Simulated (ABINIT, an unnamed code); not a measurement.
# A GW run on CdTe (F-43m) in ABINIT, with inputs changed

Aim: change inputs of a GW run on CdTe (F-43m) and see what moves.

Main program and level: ABINIT 10.8.3; PBE and many-body steps on it, plane waves.

Most raw output is cut from this account.

### 1. The structure

It takes space group F-43m (No. 216, cubic). Conventional cell: a = 6.480 Å, b = 6.480 Å, c = 6.480 Å, α = 90.00°, β = 90.00°, γ = 90.00°. Nearest to Cd lie 4 Te at 2.81 Å. Nearest to Te lie 4 Cd at 2.81 Å. Farther neighbours and most contacts between anions are not listed.

The cell and positions come from the Crystallography Open Database and are kept as given unless a step says otherwise. Spin-orbit coupling is left out unless a step names it.

### 2. Screening, 4×4×4 mesh, 271 bands, screening to 212.2 eV

This step: ABINIT 10.8.3; RPA screening on PBE, plane waves, norm-conserving pseudopotentials.

The RPA dielectric matrix is built and inverted for each q.

run.abi reads:

```
acell 3*1.0 Angstrom
rprim 
  0.000000000000 3.240000000000 3.240000000000
  3.240000000000 0.000000000000 3.240000000000
  3.240000000000 3.240000000000 0.000000000000
ntypat 2
znucl 48 52
natom 2
typat 1 2
xred 
  0.000000000000 0.000000000000 0.000000000000
  0.250000000000 0.250000000000 0.250000000000
pp_dirpath "pseudos"
pseudos "Cd.upf, Te.upf"
ecut 47
ngkpt 4 4 4
nshiftk 1
shiftk 0 0 0
kptopt 1
chksymbreak 0
istwfk *1
occopt 1
irdwfk 1
optdriver 3
nband 271
ecuteps 7.8
inclvkb 2
awtr 1
symchi 1
indata_prefix "in"
outdata_prefix "out"
tmpdata_prefix "tmp"
```

Started as:

```bash
> OMP_NUM_THREADS=1 mpirun -n 8 abinit run.abi > log
```

Run time: 7.4 min. Hardware: 8 MPI ranks of Arm Neoverse N1, shared host; peak memory 4.8 GiB; 59 min of CPU time.

Numbers from this step:

```
ε∞ with local fields, on this mesh, along the program's q direction : 25.81
the same without local fields                                       : 27.06
plasma frequency                                                    : 29.86 eV
plane waves in the screening matrix                                 : 531
```

Local fields lower ε∞ by 5 %.

### 3. Base

The self-energy is evaluated for the states that the input lists, and the levels follow from it, in one-shot runs by the linearised quasiparticle equation.

This step: G0W0 on PBE, plane waves, norm-conserving pseudopotentials.

run.abi: that of step 2 with these lines changed.

```diff
@@ -23,8 +23,15 @@
 irdwfk 1
-optdriver 3
+optdriver 4
 nband 271
+gwcalctyp 0
+ecutsigx 47
+symsigma 1
+nkptgw 1
+kptgw 
+  0.0000000000 0.0000000000 0.0000000000
+bdgw 
+  20 26
 ecuteps 7.8
-inclvkb 2
-awtr 1
-symchi 1
+irdscr 1
+ppmodel 1
 indata_prefix "in"
```

Wall time 50 s (8 MPI ranks); peak memory 4.4 GiB; 6.6 min of CPU time.

Numbers from this step:

| Item | Value |
| --- | --- |
| G0W0 gap on the points computed | 1.547 eV |
| starting gap on the mesh | 0.7704 eV |
| k of the valence top | 0, 0, 0 |
| k of the conduction bottom | 0, 0, 0 |
| Z at the valence top | 0.798 |
| Z at the conduction bottom | 0.811 |
| least direct G0W0 gap on the computed points | 1.547 eV |

The gap on the mesh goes from 0.77 eV to 1.55 eV, a correction of +0.78 eV.

### 4. Contour deformation on a plasmon-pole file

run.abi: that of step 3 with these lines changed.

```diff
@@ -25,3 +25,3 @@
 nband 271
-gwcalctyp 0
+gwcalctyp 2
 ecutsigx 47
@@ -35,3 +35,2 @@
 irdscr 1
-ppmodel 1
 indata_prefix "in"
```

Run time: 5.4 s. Hardware: 8 MPI ranks; peak memory 0.36 GiB.

The run stopped with an error after 5.4 s.

The fault put into this input: contour deformation on a plasmon-pole file.

### 5. The runs together

Times are wall times on 8 MPI ranks of Arm Neoverse N1, shared host, good to a factor of about two. A run's time includes the screening step that it read.

```
 run   mesh  bands  screening cutoff (eV)  DFT gap (eV)  gap on the mesh (eV)  direct (eV)  ε∞ used     time
base  4×4×4    271                  212.2         0.770                 1.547        1.547    25.81  8.2 min
```

### 6. Summary of results

```
base         : 1.547 eV
known limits : not at the basis limit; mesh may overstate the screening; no spin-orbit coupling; coarse k mesh
```

What this shows: Bands and cutoff are finite, so the gap is not at the basis limit. The miss can reach some tenths of an eV and take either sign; the mesh is an error of its own. In the G0W0 run levels were corrected at 1 k point alone, so a gap called «on the mesh» is the least over those, and an edge elsewhere would be missed. The 4×4×4 mesh is coarse for this cell, which bears on the long-range parts of exchange and screening. The RPA ε∞ on this mesh reaches over 25; with a narrow direct gap a coarse mesh can overstate it, and the correction is then too small. The many-body steps are scalar-relativistic: spin-orbit coupling is not in them.

[Paths, hosts, dates, memory and timing lines, banners, echoed tables and standing remarks are left out of the program output.]

[Logs are printed without paths, hosts, clocks, repeated set-up lines and the standing remarks that a program may print on its own settings, such as how far it seeks lower states.]

[Runs of the session that timed out or met a known fault of the program may be left out.]

[Hosts, paths, dates, database ids (printed as entryN), source tags and the programs' standing remarks are cut or masked in the printed files.]

[G0W0 gaps are taken among the corrected bands and points alone; a level outside them can change the order at an edge.]

[Where the unnamed code stands beside ABINIT at settings called matched, ABINIT's density can come from a denser mesh and the files from another edition; pairs whose starting gaps differed by over 0.03 eV were left out, so agreement reads better than it is.]
